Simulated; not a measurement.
# Bands, cutoff and cost in G0W0 for SiO2 (P2_1), part 2 of 2

Aim: see how the G0W0 gap of SiO2 (P2_1) on LDA moves with empty bands and screening cutoff, and what each rung costs.

G0W0 on LDA, plane waves, PAW; PAW set soft_1. Known limits of the many-body steps: not at the basis limit; coarse k mesh.

So far. Step 4 (974 empty bands, screening to 180 eV): Against the run with 4×2×4 mesh, 452 empty bands, screening to 108 eV, PAW set soft_1 files, the gap moves by +0.21 eV. Step 5 (Changing the k mesh: 2×2×2 mesh, 452 empty bands …): Against the run with 4×2×4 mesh, 452 empty bands, screening to 108 eV, PAW set soft_1 files, the gap moves by +0.016 eV. A band edge is found at another k point on this mesh.

## 6. Changing the frequency model: 4×2×4 mesh, 452 empty bands, screening to 108 eV, plasmon pole, PAW set soft_1 files

A plasmon pole stands in for the full frequency dependence of the screening; this run shows what that costs in accuracy.

The input, input.yaml:

```yaml
crystal:
  lattice:
    - [4.9307837218, 0.0, 0.0]
    - [0.0, 8.17971366, 0.0]
    - [-2.3780493166, 0.0, 4.4040313598]
  atoms:
    - { symbol: Si, position: [0.58146214, 0.9377826, 0.34949101] }
    - { symbol: Si, position: [0.74575334, 0.56365971, 0.3062191] }
    - { symbol: Si, position: [0.41853786, 0.4377826, 0.65050899] }
    - { symbol: Si, position: [0.25424666, 0.06365971, 0.6937809] }
    - { symbol: O, position: [0.45117988, 0.94626616, 0.59021594] }
    - { symbol: O, position: [0.65077594, 0.75068899, 0.3094447] }
    - { symbol: O, position: [0.10910545, 0.54541515, 0.53409971] }
    - { symbol: O, position: [0.67750332, 0.51128639, 0.96943849] }
    - { symbol: O, position: [0.54882012, 0.44626616, 0.40978406] }
    - { symbol: O, position: [0.34922406, 0.25068899, 0.6905553] }
    - { symbol: O, position: [0.89089455, 0.04541515, 0.46590029] }
    - { symbol: O, position: [0.32249668, 0.01128639, 0.03056151] }
kpoints:
  mp_grid: { grid: [4, 2, 4] }
hamiltonian:
  xc: lda
  pseudopotentials: { kind: paw, paw: { folder: soft_1 }, xc_functional: pbe }
scf:
  occupations: { method: fixed }
gw:
  n_empty_bands: 452
  ecut_chi: 108
  qp_bands: [v4, c4]
  qp_kpoints: band_edges
  screening: { model: godby_needs }
```

Launch:

```bash
$ dft run input.yaml --threads 3 --pin off --max-ram 92160MiB --backend cuda --events-out ev --progress --plain --runs-dir out --devices 1 --max-vram 13GiB
```

Numbers of over 12 decimals in the logs are rounded to 6 here.

Output:

```text
GPUs: using 1 of 1 available (devices: 1).
[...]
GPU FFT provider: cuFFT
GPU libraries: cuBLAS 13.8.2, cuFFT 12.4.0, cuSOLVER 12.3.4
Crystal: 12 atoms, lattice volume = 177.625 Å³
Basis set: ecut = 420 eV, 3479 PW (Γ)
Bands: 44, of which v1, the nominal top of the filled ones, is band 32 counted from 1 (31 counted from 0)
Symmetry: 2 space group operations
[...]
k-points: 20 of 32
[...]
0    36      9.5894    -6.0156    -3.8035   -11.8351  0.8656    11.6240    11.6054  root
[...]
19    33      8.9359    -7.1104    -3.4521   -12.3895  0.8664    10.7777    10.7629  root
    19    34      8.9359    -7.1104    -3.4521   -12.3895  0.8664    10.7777    10.7629  root
    19    35      9.4016    -6.8595    -3.3160   -11.9954  0.8666    11.2362    11.2215  root
    19    36      9.4016    -6.8595    -3.3160   -11.9954  0.8666    11.2362    11.2215  root
[key lines of the parts left out:]
SCF converged after 10 iterations
Free energy (F): -6890.758607 eV
Fermi energy:    0.723056 eV
```

It took 77 s on 1 × NVIDIA H100 80GB HBM3 (shared by 6 runs) with 3 threads of AMD EPYC 7R13 (Zen 3), shared host; peak memory 2.8 GiB; 2.7 min of CPU time.

Numbers from this step:

| Quantity | Value |
| --- | --- |
| bands summed | 484 |
| plasmon-pole fit frequency | 22.29 eV |
| RPA ε∞ on this mesh (eigenvalues) | 2.187, 2.191, 2.195 |
| plane waves in the screening matrix | 447 |
| G0W0 gap on the mesh | 8.496 eV |
| k of the valence top | 0, 0, -0.5 |
| k of the conduction bottom | 0, 0, 0 |
| starting gap on the mesh | 5.511 eV |
| least direct G0W0 gap on the computed points | 8.496 eV |

Against the run with 4×2×4 mesh, 452 empty bands, screening to 108 eV, PAW set soft_1 files, the gap moves by −0.03 eV.

## 7. Changing the files: 4×2×4 mesh, 452 empty bands, screening to 108 eV, hard PAW files

Other atomic data (hard PAW) test the pseudisation: the cutoff goes from 420 to 930 eV, with the same valence electrons.

This step: G0W0 on LDA, plane waves, PAW.

input.yaml: that of step 6 with these lines changed.

```diff
@@ -22,3 +22,3 @@
   xc: lda
-  pseudopotentials: { kind: paw, paw: { folder: soft_1 }, xc_functional: pbe }
+  pseudopotentials: { kind: paw, source: dft }
 scf:
@@ -30,2 +30,2 @@
   qp_kpoints: band_edges
-  screening: { model: godby_needs }
+  screening: { model: contour_deformation }
```

Output:

```text
GPUs: using 1 of 1 available (devices: 1).
[...]
GPU FFT provider: cuFFT
GPU libraries: cuBLAS 13.8.2, cuFFT 12.4.0, cuSOLVER 12.3.4
Crystal: 12 atoms, lattice volume = 177.625 Å³
Basis set: ecut = 930 eV, 11455 PW (Γ)
Bands: 44, of which v1, the nominal top of the filled ones, is band 32 counted from 1 (31 counted from 0)
Symmetry: 2 space group operations
[...]
k-points: 20 of 32
[...]
0    36      9.6007    -5.8736    -3.8687   -11.7320  0.8605    11.6169    11.5905  root
[...]
19    33      8.9546    -7.0854    -3.4904   -12.3672  0.8616    10.7666    10.7459  root
    19    34      8.9546    -7.0854    -3.4904   -12.3672  0.8616    10.7666    10.7459  root
    19    35      9.4179    -6.8330    -3.3611   -11.9790  0.8612    11.2238    11.2028  root
    19    36      9.4179    -6.8330    -3.3611   -11.9790  0.8612    11.2238    11.2028  root
[key lines of the parts left out:]
SCF converged after 9 iterations
Free energy (F): -6890.515689 eV
Fermi energy:    0.740482 eV
```

Run time: 2.2 min. Hardware: 1 × NVIDIA H100 80GB HBM3 (shared by 6 runs) with 3 threads; peak memory 3.7 GiB; 4.2 min of CPU time.

This step gave:

* bands summed: 484
* RPA ε∞ on this mesh (eigenvalues): 2.185, 2.188, 2.193
* plane waves in the screening matrix: 447
* G0W0 gap on the mesh: 8.547 eV
* k of the valence top: 0, 0, 0.25
* k of the conduction bottom: 0, 0, 0
* starting gap on the mesh: 5.513 eV
* least direct G0W0 gap on the computed points: 8.547 eV

Against the run with 4×2×4 mesh, 452 empty bands, screening to 108 eV, PAW set soft_1 files, the gap moves by +0.02 eV.

## 8. Convergence and cost

Times are wall times on 1 × NVIDIA H100 80GB HBM3 (shared by 6 runs) with 3 threads of AMD EPYC 7R13 (Zen 3), shared host, good to a factor of about two.

| mesh | files | frequency | bands summed | cutoff (eV) | start (eV) | G0W0 (eV) | time | host memory (GiB) |
| --- | --- | --- | --- | --- | --- | --- | --- | --- |
| 4×2×4 | PAW set soft_1 | contour deformation | 192 | 54 | 5.511 | 8.361 | 35 s | 1.4 |
| 4×2×4 | PAW set soft_1 | contour deformation | 484 | 108 | 5.511 | 8.524 | 44 s | 2.3 |
| 4×2×4 | PAW set soft_1 | contour deformation | 1006 | 180 | 5.511 | 8.733 | 2.4 min | 5.3 |
| 2×2×2 | PAW set soft_1 | contour deformation | 484 | 108 | 5.510 | 8.540 | 10 s | 1.5 |
| 4×2×4 | PAW set soft_1 | plasmon pole | 484 | 108 | 5.511 | 8.496 | 77 s | 2.8 |
| 4×2×4 | hard PAW | contour deformation | 484 | 108 | 5.513 | 8.547 | 2.2 min | 3.7 |

The parts of the quasiparticle energy at the two band edges (eV; QP = start + Σx + Σc − Vxc):

| run | edge | start | Σx | Σc | Vxc | Z | QP |
| --- | --- | --- | --- | --- | --- | --- | --- |
| 192 bands | valence top | 0.72 | -26.78 | 4.40 | -21.02 | 0.81 | -0.64 |
| 192 bands | conduction bottom | 6.23 | -6.25 | -3.08 | -10.82 | 0.88 | 7.72 |
| 484 bands | valence top | 0.72 | -26.78 | 4.19 | -21.02 | 0.81 | -0.85 |
| 484 bands | conduction bottom | 6.23 | -6.25 | -3.13 | -10.82 | 0.88 | 7.67 |
| 1006 bands | valence top | 0.72 | -26.75 | 3.93 | -20.99 | 0.80 | -1.11 |
| 1006 bands | conduction bottom | 6.23 | -6.25 | -3.17 | -10.82 | 0.87 | 7.63 |

## 9. Results

| Item | Value |
| --- | --- |
| 192 bands, 54 eV | 8.361 eV |
| 484 bands, 108 eV | 8.524 eV |
| 1006 bands, 180 eV | 8.733 eV |
| mesh and start | 4×2×4, LDA |

What this shows: From 192 to 1006 bands the gap moves by +0.37 eV while the time grows 4.0-fold. The states at the edges change along the series or lie close to crossing, so no limit is drawn from it. On the 2×2×2 mesh in place of 4×2×4 the gap differs by +0.02 eV, of which −0.001 eV is already in the start. The plasmon-pole model gives −0.03 eV against contour deformation, 1 % of the correction, and saved no time in this program. Hard PAW files move the gap by +0.02 eV at equal bands and cutoff, +0.002 eV of it in the start. The 4×2×4 mesh is coarse for this cell (its supercell is 16 Å along the shortest edge). The RPA ε∞ on it, from the LDA start, is 2.18; such meshes misread the long-range screening, most where the gap is narrow.

[Paths, hosts, dates, memory and timing lines, banners, echoed tables and standing remarks are left out of the program output.]

[Logs are printed without paths, hosts, clocks, repeated set-up lines and the standing remarks that a program may print on its own settings, such as how far it seeks lower states.]

[Runs of the session that timed out or met a known fault of the program may be left out.]

[Cells called generated may have been cut or substituted from an entry of the Crystallography Open Database or the Materials Project.]

[Hosts, paths, dates, database ids (printed as entryN), source tags and the programs' standing remarks are cut or masked in the printed files.]
